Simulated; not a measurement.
# ScF (model structure) sheet: optical absorption, part 2 of 2

Aim: how much light one layer of ScF (model structure) absorbs, and at which energies. The structure is a model built here, which may or may not match a known phase.

DFT, PBE, plane-wave PAW, default files, scalar-relativistic, independent-particle optical response without local fields.

So far. Step 3 (Ground state and bands): There are states at the Fermi level within the smearing, so the occupations stay smeared and the carriers get a Drude term.

### 4. Spectrum

With the density converged, the vertical transitions are summed over the zone.

This step: DFT, PBE, plane-wave PAW, default files, scalar-relativistic, independent-particle optical response without local fields.

input.yaml reads:

```yaml
crystal:
  lattice:
    - [3.3044954065, -3.2e-09, 0.0]
    - [1.652247706, 2.8617769671, 0.0]
    - [0.0, 0.0, 19.73]
  atoms:
    - { symbol: Sc, position: [0.6666666667, 0.6666666667, 0.4354046555] }
    - { symbol: Sc, position: [0.3333333333, 0.3333333333, 0.5645953445] }
    - { symbol: F, position: [0.0, 0.0, 0.3801082762] }
    - { symbol: F, position: [0.0, 0.0, 0.6198917238] }
kpoints:
  mp_grid: { grid: [12, 12, 1] }
scf:
  occupations: { method: fermi_dirac, width: 0.05 }
hamiltonian:
  xc: pbe
  pseudopotentials: { kind: paw }
output:
  optics:
    e_range: [0, 15]
    de: 0.05
    sigma: 0.1
    drude_damping: 0.05
    nscf_kmesh: { grid: [21, 21, 1] }
    bands: { spectra_wanted_up_to: 15 }
```

Launch:

```console
$ dft run input.yaml --threads 4 --pin off --max-ram 8192MiB --backend cpu --events-out ev --progress --plain --runs-dir out
```

Numbers of over 12 decimals in the logs are rounded to 6 here.

Log:

```text
[...]
Crystal: 4 atoms, lattice volume = 186.581 Å³
Basis set: ecut = 420 eV, 3701 PW (Γ)
Bands: 22, of which v1, the nominal top of the filled ones, is band 18 counted from 1 (17 counted from 0)
Symmetry: 12 space group operations
[...]
k-points: 19 of 144
[...]
SCF iter   1: F=—  HF=-5892.647012 eV  |F-HF|=—  |Δ(HF+E_count)|=         —  Δρ=3.32e-3  dr2=2.12e-2  ethr=1.77e-3  ⟨swp⟩=5.2  Hψ=1897  notcnv=0
[...]
SCF iter  12: F=-5892.646198 eV  HF=-5892.646198 eV  |F-HF|=4.55e-12  |Δ(HF+E_count)|=  6.18e-11  Δρ=3.00e-8  dr2=6.82e-13  ethr=1.00e-12  ⟨swp⟩=3.3  Hψ=1013  notcnv=0
SCF 1 converged in 12 iterations: F = -5892.646198 eV  dr2 = 6.82e-13
[...]
WARN: output.optics: on 2 of the rows wanted, those up to 15.000 eV, the energy-loss function is not bounded in the bands left out, and is left empty along some axis. In full: what the bands over the 68 summed would add to eps1, eps2 and the energy-loss function is held between a lower and an upper bound (10 Lanczos steps). eps1, eps2 and their loss function (loss_summed_bands) are given on every row as the summed ba [...]
SCF converged after 12 iterations
Free energy (F): -5892.646198 eV
[...]
Internal energy: -5892.591976 eV  (E = F + TS)
E sigma→0 (E₀):  -5892.619087 eV
Entropy (-TS):   -0.054222 eV (-13.555 meV/atom)
Fermi energy:    0.986900 eV
[...]
--- Band table (eV; the first three rows and the last of 19) ---
  k-point 0: bands = [... 14 lower, -6.2421, -6.2421, -1.6935, 0.9623, 2.5554, 2.5554, 2.8484, 2.9714]
  k-point 1: bands = [... 14 lower, -6.2555, -6.2416, -1.5676, 1.0268, 2.3415, 2.5724, 2.8595, 2.9150]
  k-point 2: bands = [... 14 lower, -6.2559, -6.2415, -1.2390, 1.1070, 1.9237, 2.6362, 2.7707, 3.0496]
  k-point 18: bands = [... 14 lower, -6.0512, -6.0093, 0.6225, 0.6836, 0.6836, 2.8596, 2.8596, 3.5339]
```

It took 34 s on 4 threads of Intel Xeon Platinum 8488C (Sapphire Rapids), shared host; peak memory 1.4 GiB.

This step gave:

| Property | Result |
| --- | --- |
| strongest absorbance peak | 9.891 eV |
| peak absorbance | 11.41 % |
| bands summed | 68 |
| spectra valid up to | 21.13 eV |
| program's estimate of the k-sum error in Im epsilon | 0.32 % |
| electrons in the f-sum | 18.55 |

The absorbance of the free sheet, E ∥ x or y has structure finer than the step of the table below, so its rows give means over 0.5 eV, whole bins alone (the curve runs from 0.3 to 15 eV). Peaks (eV: height): 2.10: 8.41, 3.25: 8.33, 4.85: 10.4, 7.35: 6.11, 8.80: 8.48, 9.90: 11.4, 11.00: 10.3.

Table of absorbance of the free sheet, E ∥ x or y by photon energy; means over each step:

photon energy (eV), absorbance of the free sheet, E ∥ x or y (%) and a bar:
```
      1.0        0.2 
      1.5        1.0 ##
      2.0        5.5 ###############
      2.5        4.5 ############
      3.0        7.0 ###################
      3.5        5.3 ##############
      4.0        4.7 ############
      4.5        5.0 #############
      5.0        8.4 #######################
      5.5        4.9 #############
      6.0        4.3 ###########
      6.5        2.3 ######
      7.0        2.8 #######
      7.5        5.2 ##############
      8.0        4.8 #############
      8.5        5.5 ###############
      9.0        7.7 #####################
      9.5        7.1 ###################
     10.0       11.0 ##############################
     10.5        8.3 #######################
     11.0        8.2 ######################
     11.5        4.4 ############
     12.0        2.6 #######
     12.5        2.7 #######
     13.0        2.3 ######
     13.5        2.1 #####
     14.0        1.9 #####
     14.5        2.1 #####
```

The Im polarisability per area, E ∥ x or y has structure finer than the step of the table below, so its rows give means over 0.5 eV, whole bins alone (the curve runs from 0.3 to 15 eV). Peaks (eV: height): 2.10: 6.88, 3.15: 4.48, 4.85: 3.79, 9.90: 2.05.

The Im polarisability per area, E ∥ x or y by photon energy; means over each step:

photon energy (eV), Im polarisability per area, E ∥ x or y (Å) and a bar:
```
      1.0        0.3 #
      1.5        1.0 ######
      2.0        4.5 ##############################
      2.5        3.0 ###################
      3.0        4.0 ##########################
      3.5        2.6 #################
      4.0        1.9 ############
      4.5        1.8 ###########
      5.0        2.9 ###################
      5.5        1.5 #########
      6.0        1.2 #######
      6.5        0.6 ##
      7.0        0.7 ###
      7.5        1.1 ######
      8.0        1.0 #####
      8.5        1.1 ######
      9.0        1.5 #########
      9.5        1.3 #######
     10.0        1.9 ############
     10.5        1.4 ########
     11.0        1.3 ########
     11.5        0.6 ###
     12.0        0.4 #
     12.5        0.4 #
     13.0        0.3 
     13.5        0.2 
     14.0        0.2 
     14.5        0.2
```

Re polarisability per area, E ∥ x or y against photon energy:

photon energy (eV), Re polarisability per area, E ∥ x or y (Å) and a bar from the least value:
```
      0.5      -13.0 
      1.0        0.2 ######################
      1.5        3.2 ###########################
      2.0        4.9 ##############################
      2.5        1.7 #########################
      3.0        1.6 #########################
      3.5       -1.6 ###################
      4.0        0.3 ######################
      4.5        1.0 #######################
      5.0       -0.5 #####################
      5.5       -0.6 #####################
      6.0       -0.6 #####################
      6.5       -0.2 #####################
      7.0        0.5 #######################
      7.5        0.1 ######################
      8.0        0.1 ######################
      8.5        0.6 #######################
      9.0        0.2 ######################
      9.5        0.5 #######################
     10.0       -0.3 #####################
     10.5       -0.9 ####################
     11.0       -1.0 ####################
     11.5       -0.9 ####################
     12.0       -0.7 #####################
     12.5       -0.5 #####################
     13.0       -0.4 #####################
     13.5       -0.3 #####################
     14.0       -0.3 #####################
     14.5       -0.1 ######################
     15.0       -0.1 ######################
```

### 5. What came out

```yaml
gap_on_the_path: 0 eV
strongest_absorbance_peak: 9.89 eV
peak_absorbance: 11.4 %
```

**Reading.** At this level (PBE, independent particles) the ScF sheet is metallic or nearly so and absorbs 4.8 % of green light at normal incidence. In the base run the highest peak of the absorbance, the carriers’ rise at the lowest energies apart, is 11.4 % of normally incident light, at 9.89 eV (E ∥ x, up to 15 eV). The carriers' damping of 0.05 eV is typed, not computed; it shapes the response at the lowest energies. In the base run the cell is 19.7 Å high, and the in-plane polarisability is (ε − 1) times that height over 4π; a run in another cell uses its own height. The Fermi-Dirac width of 0.05 eV acts as an electron temperature of 580 K in the carriers' term.

[Logs are printed without paths, hosts, clocks, repeated set-up lines and the standing remarks that a program may print on its own settings, such as how far it seeks lower states.]

[Hosts, paths, dates, database ids (printed as entryN), source tags and the programs' standing remarks are cut or masked in the printed files.]
